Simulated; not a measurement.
# The substitutional impurity F_N in AlN (F-43m) at charge +1, part 2 of 2

Aim: the structure, spin and electronic states of F_N in AlN (F-43m) with charge +1. The model is a cell of 54 host atoms with 1 N taken out and 1 F put in.

Plane-wave PAW DFT, r2SCAN and PBEsol; relaxation and single points of a defect supercell at fixed charge in a uniform background.

So far: Starting point; Relaxation, r2SCAN.

## 3. Single point

Level of this step: plane-wave PAW DFT, r2SCAN; single point of a charged defect supercell on the structure relaxed with r2SCAN.

The relaxed structure is kept and the sampling changed to a 2×2×2 shifted mesh. This run also reports how far each state near the gap is spread, and the spin density at the nuclei.

The sampling is now a 2×2×2 shifted mesh.

qp1_M1.point/input.yaml

```yaml
crystal:
  checkpoint: "../qp1_M1.relax.run"
  host: checkpoint
total_charge: 1
basis:
  ecutwfc: 500
  xc_grid: 2
hamiltonian:
  xc: r2scan
kpoints:
  mp_grid: { grid: [2, 2, 2], shift: [0.5, 0.5, 0.5] }
magnetization:
  spin_polarized: true
  initial_magnetization: 1
  spin_locking: { lock_magnetization: hard }
scf:
  occupations: { method: fermi_dirac, width: 0.01 }
  max_iter: 80
output:
  forces: true
  eigenvalues: true
  charged_corrections:
    epsilon: 4.64
    static_epsilon: 8.52
    defect_position: [0.416667, 0.416667, 0.416667]
  eigenstates: { localisation: true }
  populations: true
  efg: {}
checkpoint:
  read: "../qp1_M1.relax.run"
  write: "../qp1_M1.point.run"
  compress: false
  write_wavefunctions: false
  write_every: 100000
```

Launch:

```bash
dft run input.yaml --threads 4 --pin off --max-ram 7536MiB --backend cpu --events-out ev --progress --plain --runs-dir out
```

Numbers of over 12 decimals in the logs are rounded to 6 here.

The program printed:

```text
[...]
crystal.checkpoint: the structure is that of <dir>, a `relax` run, at its step 9: its result, under r2scan at a charge of 1 e; 54 atoms read, 0 with a starting moment; crystal.structure_sha256 for this input is
[...]
Crystal: 54 atoms, lattice volume = 563.217 Å³
Basis set: ecut = 500 eV, 14331 PW (Γ), exchange–correlation on 144×144×144 points (8 copies of the dense FFT grid, shifted against one another)
Bands: 163, of which v1, the nominal top of the filled ones, is band 109 counted from 1 (108 counted from 0)
Symmetry: 1 space group operations
[...]
k-points: 4 of 8 (time reversal used)
[...]
Stability of the state it starts from, as read at its close in the collinear treatment: not read, because the mixer in use, unlike msr1, does not test its closes by its own steps (another_mixer); its run was given moments
Starting moments: Σ|m| = 1 μB on 54 of 54 sites; this step starts from the density that it was given
[...]
SCF iter  10: F=-25497.762009 eV  HF=-25497.762009 eV  |F-HF|=1.31e-9  |Δ(HF+E_count)|=   6.72e-9  Δρ=8.61e-7 (↑8.61e-7 ↓8.47e-7)  dr2=1.19e-8  dr2_τ=1.61e-10  dr2_m=2.07e-10  M=1.000 μB ∫|m|=1.065 μB  ethr=2.18e-11  ⟨swp⟩=3.0  Hψ=2648  notcnv=0
SCF 1 converged in 10 iterations: F = -25497.762009 eV  dr2 = 1.19e-8
[...]
this state was not tested for a lower state beside it, because the mixer in use, unlike msr1, does not test its closes by its own steps (another_mixer; see scf.mixing.algorithm and scf.lower_state_search)
SCF converged after 10 iterations
Magnetization: 1.0000 μB (109.0000 up, 108.0000 down)
Absolute magnetization: 1.0710 μB (∫|ρ↑−ρ↓|, with the PAW one-centre terms)
[...]
Per-site moments (μB) at R_I (Å): [(0.000219061, 0.778903), (-0.000173058, 0.778279), (0.000626035, 0.778279), [... 51 left out ...]
Free energy (F): -25497.762009 eV
[...]
Internal energy: -25497.762009 eV  (E = F + TS)
E sigma→0 (E₀):  -25497.762009 eV
Fermi energy:    10.317133 (↑ 10.360677, ↓ 8.762854) eV
[...]
--- Forces (eV/Å), atoms counted from 1 ---
  atom   1  Al     0.03240813     0.03171778     0.04158732
  atom   2  N     -0.03543661    -0.03506768    -0.04812360
  [... 13 atoms left out ...]
  atom  16  N     -0.05868971    -0.02946505     0.00258217
  [... 9 atoms left out ...]
  atom  26  N     -0.01117450    -0.01213965     0.00791457
  atom  27  Al     0.09308160     0.08498464    -0.08400261
  atom  28  F     -0.02446782    -0.02336374    -0.06549091
  atom  29  Al    -0.03476271    -0.04306078    -0.02556395
  atom  30  N     -0.02663747    -0.02771425    -0.00423840
  [... 2 atoms left out ...]
  atom  33  Al     0.07466725     0.00641766     0.05594461
  [... 6 atoms left out ...]
  atom  40  N     -0.02802178    -0.05992442    -0.00063659
  [... 3 atoms left out ...]
  atom  44  N     -0.01930814    -0.04013006    -0.05459349
  atom  45  Al     0.00873581     0.07250948     0.06489082
  [... 9 atoms left out ...]
  max |Σ_I F_I| component: 4.36e-2 eV/Å
--- PAW observables at the nuclei: V_zz in 10²¹ V/m², potentials from the cell's mean, atoms counted from 1 ---
  [... 30 lines on atoms farther from the defect left out ...]
  atom  16  N  V_zz =    +0.610977   η = 0.9739   by run symmetry: allowed
            electrostatic potential = -516.331645 V   contact ρ = 1409.132881 e/Å³   contact ρ_s (e/Å³): all electrons +0.037047, valence +0.042186
  [... 18 lines on atoms farther from the defect left out ...]
  atom  26  N  V_zz =    +0.959325   η = 0.5316   by run symmetry: allowed
[...]
atom  27  Al V_zz =    +5.121428   η = 0.2532   by run symmetry: allowed
[...]
atom  28  F  V_zz =    +7.970920   η = 0.1858   by run symmetry: allowed
[...]
atom  29  Al V_zz =    +5.259243   η = 0.2689   by run symmetry: allowed
[...]
atom  30  N  V_zz =    +0.907377   η = 0.5443   by run symmetry: allowed
[...]
atom  33  Al V_zz =    +6.074200   η = 0.1100   by run symmetry: allowed
[...]
atom  40  N  V_zz =    +0.613610   η = 0.9634   by run symmetry: allowed
[...]
atom  44  N  V_zz =    -0.595221   η = 0.9833   by run symmetry: allowed
[...]
atom  45  Al V_zz =    +6.076853   η = 0.1084   by run symmetry: allowed
[...]
--- Charged-cell corrections in eV (Makov–Payne, q = +1.000 e, ε = 4.640 of the electrons, 8.520 with the ions) ---
[...]
E_corr1          = +0.542689  (monopole, q²α_M/2εL)
  F Makov-Payne    = n/a  (the rows are of the electrons' constant alone; dft place-levels tells what screens the charge)
[...]
--- Band table (eV; the first three rows and the last of 8) ---
[...]
[... further k-points left out ...]
--- Löwdin populations: 54 sites ---
  site symbol       q [e]    m [muB]
     0     Al      1.8616     0.0012
     1      N      6.0472     0.0001
  [... 13 atoms left out ...]
    15      N      6.0472     0.0052
  [... 9 atoms left out ...]
    25      N      6.0366     0.0060
    26     Al      2.0029     0.2950
    27      F      7.4289     0.0505
    28     Al      1.9896     0.2781
    29      N      6.0370     0.0053
  [... 2 atoms left out ...]
    32     Al      1.7949     0.0221
  [... 6 atoms left out ...]
    39      N      6.0472     0.0053
  [... 3 atoms left out ...]
    43      N      6.0632     0.0058
    44     Al      1.7951     0.0222
  [... 9 atoms left out ...]
  spilling = 0.008301 (of n_electrons = 217.000000)
```

Run time: 1.8 min. Hardware: 4 threads of Arm Neoverse V1, shared host; peak memory 3 GiB.

Under r2SCAN at a 2×2×2 shifted mesh the largest force component on this structure is 0.10 eV/Å.

States next to the filling edge at the first k-point, on the run's own zero (eigenstates.tsv). The participation number counts the atoms that a state is spread over, of 54; bands count from 0.

```csv
spin,band,energy (eV),occupation,participation,largest share on,share
down,102,6.325,1.00,28.2,N8,0.07
down,103,6.341,1.00,30.0,N30,0.06
down,104,6.418,1.00,30.3,N50,0.05
down,105,6.421,1.00,30.3,N18,0.05
down,106,6.649,1.00,25.8,N52,0.06
down,107,6.666,1.00,24.8,N48,0.07
down,108,10.869,0.00,15.0,F28,0.14
down,109,11.738,0.00,46.2,Al33,0.04
down,110,11.841,0.00,47.2,Al3,0.04
down,111,11.884,0.00,45.6,Al29,0.05
down,112,12.253,0.00,42.0,Al29,0.07
up,103,6.326,1.00,29.7,N30,0.06
up,104,6.409,1.00,30.0,N50,0.05
up,105,6.411,1.00,29.5,N48,0.05
up,106,6.641,1.00,25.6,N52,0.06
up,107,6.658,1.00,24.6,N48,0.07
up,108,9.557,1.00,8.9,Al27,0.20
up,109,11.655,0.00,46.8,Al33,0.04
up,110,11.783,0.00,46.1,Al29,0.04
up,111,11.821,0.00,47.5,Al3,0.04
up,112,12.080,0.00,43.8,Al29,0.06
up,113,12.393,0.00,44.0,Al29,0.06
```

Under r2SCAN at the first k-point of a 2×2×2 shifted mesh, the highest filled state is spin up, spread over 9 of 54 atoms, and the lowest empty one, 1.31 eV above it, is spin down, spread over 15 of 54 atoms.

Valence electrons by atom (Löwdin), nearest atoms first, with the excess over far atoms of the same element, which can also hold differences between inequivalent host sites (the log counts sites from 0):

```csv
atom,distance from the centre (Å),electrons,excess
F28,0.55,7.429,-
Al29,2.03,1.990,0.126
Al27,2.04,2.003,0.140
Al45,2.11,1.795,-0.068
Al33,2.11,1.795,-0.068
N26,3.04,6.037,-0.016
N30,3.04,6.037,-0.016
N40,3.07,6.047,-0.005
```

The largest moments in the atoms' spheres: F28 0.06, N22 0.04, N10 0.04, N24 0.03, N12 0.03, Al27 0.03 μB.

Isotropic hyperfine couplings from the contact spin densities (Fermi contact term with core polarisation, no dipolar part), the largest:

```csv
atom,isotope,distance from the centre (Å),contact spin density (e/Å³),A (MHz)
F28,19F,0.55,2.95,1838.6
Al27,27Al,2.04,1.43,247.8
Al29,27Al,2.03,1.34,231.2
N22,14N,3.13,0.390,18.7
N10,14N,3.13,0.389,18.6
N24,14N,3.13,0.368,17.6
N12,14N,3.13,0.367,17.6
Al21,27Al,4.76,0.0924,16.0
Al9,27Al,4.76,0.0924,16.0
Al19,27Al,4.76,0.0892,15.4
```

## 4. Levels and charges at this geometry, PBEsol

PBEsol on the same structure is run to see how far the result rests on the functional, though not on the errors that semilocal functionals share. This run also reports how far each state near the gap is spread, and the spin density at the nuclei.

qp1_M1.pbesol/input.yaml, as its differences from qp1_M1.point/input.yaml of step 3:

```diff
@@ -5,6 +5,6 @@
 basis:
-  ecutwfc: 500
+  ecutwfc: 420
   xc_grid: 2
 hamiltonian:
-  xc: r2scan
+  xc: pbesol
 kpoints:
@@ -29,4 +29,3 @@
 checkpoint:
-  read: "../qp1_M1.relax.run"
-  write: "../qp1_M1.point.run"
+  write: "../qp1_M1.pbesol.run"
   compress: false
```

The program printed:

```text
[...]
Crystal: 54 atoms, lattice volume = 563.217 Å³
Basis set: ecut = 420 eV, 10969 PW (Γ), exchange–correlation on 128×128×128 points (8 copies of the dense FFT grid, shifted against one another)
Bands: 163, of which v1, the nominal top of the filled ones, is band 109 counted from 1 (108 counted from 0)
Symmetry: 1 space group operations
[...]
k-points: 4 of 8 (time reversal used)
[...]
Starting moments: Σ|m| = 1 μB on 54 of 54 sites
[...]
SCF iter   1: F=—  HF=-24941.903025 eV  |F-HF|=—  |Δ(HF+E_count)|=         —  Δρ=8.48e-2 (↑8.34e-2 ↓8.48e-2)  dr2=2.14e2  dr2_m=6.54e-3  M=1.000 μB ∫|m|=1.000 μB  β_m=0.30  ethr=3.10e-3  ⟨swp⟩=5.5  Hψ=5230  notcnv=0  defer=242
[...]
atom  45  Al V_zz =    +5.986341   η = 0.1130   by run symmetry: allowed
[...]
E_corr1          = +0.542689  (monopole, q²α_M/2εL)
[...]
--- Band table (eV; the first three rows and the last of 8) ---
[...]
[... further k-points left out ...]
--- Löwdin populations: 54 sites ---
  site symbol       q [e]    m [muB]
     0     Al      1.9359     0.0025
     1      N      5.9770     0.0000
  [... 13 atoms left out ...]
    15      N      5.9785     0.0050
  [... 9 atoms left out ...]
    25      N      5.9670     0.0065
    26     Al      2.0538     0.2695
    27      F      7.3939     0.0514
    28     Al      2.0439     0.2561
    29      N      5.9672     0.0060
  [... 2 atoms left out ...]
    32     Al      1.8756     0.0332
  [... 6 atoms left out ...]
    39      N      5.9785     0.0050
  [... 3 atoms left out ...]
    43      N      5.9946     0.0060
    44     Al      1.8758     0.0333
  [... 9 atoms left out ...]
  spilling = 0.007658 (of n_electrons = 217.000000)
[key lines of the parts left out:]
SCF converged after 12 iterations
Magnetization: 1.0000 μB (109.0000 up, 108.0000 down)
Free energy (F): -24886.787316 eV
Fermi energy:    9.983000 (↑ 10.080968, ↓ 8.523007) eV
```

Wall time 77 s (4 threads); peak memory 2.2 GiB; 4.8 min of CPU time.

Under PBEsol at a 2×2×2 shifted mesh the largest force component on this structure is 0.44 eV/Å, so it isn't at rest in these settings.

Under PBEsol at the first k-point of a 2×2×2 shifted mesh, the highest filled state is spin up, spread over 10 of 54 atoms, and the lowest empty one, 0.71 eV above it, is spin down, spread over 14 of 54 atoms.

The largest moments in the atoms' spheres: F28 0.05, Al27 0.03, N22 0.03, N10 0.03, Al29 0.03, N24 0.03 μB.

Contact couplings A = (2/3) μ0 ge μB gN μN ρs / (2S h), for each element's most abundant magnetic isotope:

```csv
atom,isotope,distance from the centre (Å),contact spin density (e/Å³),A (MHz)
F28,19F,0.55,2.88,1794.0
Al27,27Al,2.04,1.16,199.9
Al29,27Al,2.03,1.10,190.6
Al9,27Al,4.76,0.0853,14.7
Al21,27Al,4.76,0.0853,14.7
```

From the caveats of place-levels on the r2SCAN run of this state at a 2×2×2 shifted mesh, each cut to its opening words:

- charge +1 (1 μB): it parts from the run at its places by a charge that spreads by about 1.6 Å along one vector (1.3 Å or more is wide), by its potential at epsilon 4.64, taken [...]
- charge +1 (1 μB): its alignment with the host at atomic sites is doubtful: the mean over the far sites moves by -0.1060 eV from their farther parts to their nearer, more than [...]
- charge +1 (1 μB): flagged: stability check not made

## 5. Results

| Item | Value |
| --- | --- |
| charge | +1 |
| total moment | 1.00 μB, locked in the input |
| energy gained in the first finished relaxation of this state as set up | 3.10 eV, from the randomly displaced start |
| largest displacement from the ideal sites (r2SCAN) | 0.54 Å |
| neighbours of F28 (r2SCAN) | Al 1.84, Al 1.84, Al 2.38, Al 2.44, N 2.74, N 2.74, N 2.77, N 2.77 Å |
| move of F28 off its site | 0.54 Å |
| highest filled state at the first k-point (r2SCAN, 2×2×2 shifted mesh) | spin up, spread over 9 of 54 atoms |
| lowest empty state at the first k-point (r2SCAN, 2×2×2 shifted mesh) | 1.31 eV above it, spin down, spread over 15 of 54 atoms |
| largest contact hyperfine coupling (r2SCAN, 2×2×2 shifted mesh) | 1839 MHz (19F, F28) |
| highest filled state at the first k-point (PBEsol, 2×2×2 shifted mesh) | spin up, spread over 10 of 54 atoms |
| lowest empty state at the first k-point (PBEsol, 2×2×2 shifted mesh) | 0.71 eV above it, spin down, spread over 14 of 54 atoms |

In words: At charge +1 the cell relaxes by 3.10 eV from its start (a figure that depends in part on that start) in its first finished relaxation; after the last one (r2SCAN) atoms stand up to 0.54 Å from the ideal sites; at the first k-point (r2SCAN, 2×2×2 shifted mesh) the highest filled state is spread over 9 of 54 atoms and the lowest empty one lies 1.31 eV above it. place-levels (r2SCAN) holds charge +1 at 1 μB, and puts (+2/+1) at 3.21 eV and (+1/0) at 3.24 eV above the valence top, with a gap of 3.93 eV. The energy fell by 3.099 eV from the randomly displaced start; against the sites as typed, F28 ends farthest off, by 0.54 Å, once the mean shift is taken out. Against a neutral run at the same places, place-levels reads the difference in charge as wide (1.63 Å where it is widest against the cell, wide from 1.31 Å); the carrier so read can be that of either run. Limits (r2SCAN results): r2SCAN makes the gap too small and tends to spread out bound carriers.

[Logs are printed without paths, hosts, clocks, repeated set-up lines and the standing remarks that a program may print on its own settings, such as how far it seeks lower states.]

[Hosts, paths, dates, database ids (printed as entryN), source tags and the programs' standing remarks are cut or masked in the printed files.]

[A defect's name tells the site on which it was built; relaxed atoms can leave that site.]

[For some hosts the program warned that the k-mesh of the response run may be too coarse for force constants and the static dielectric constant; such warnings are not shown here.]
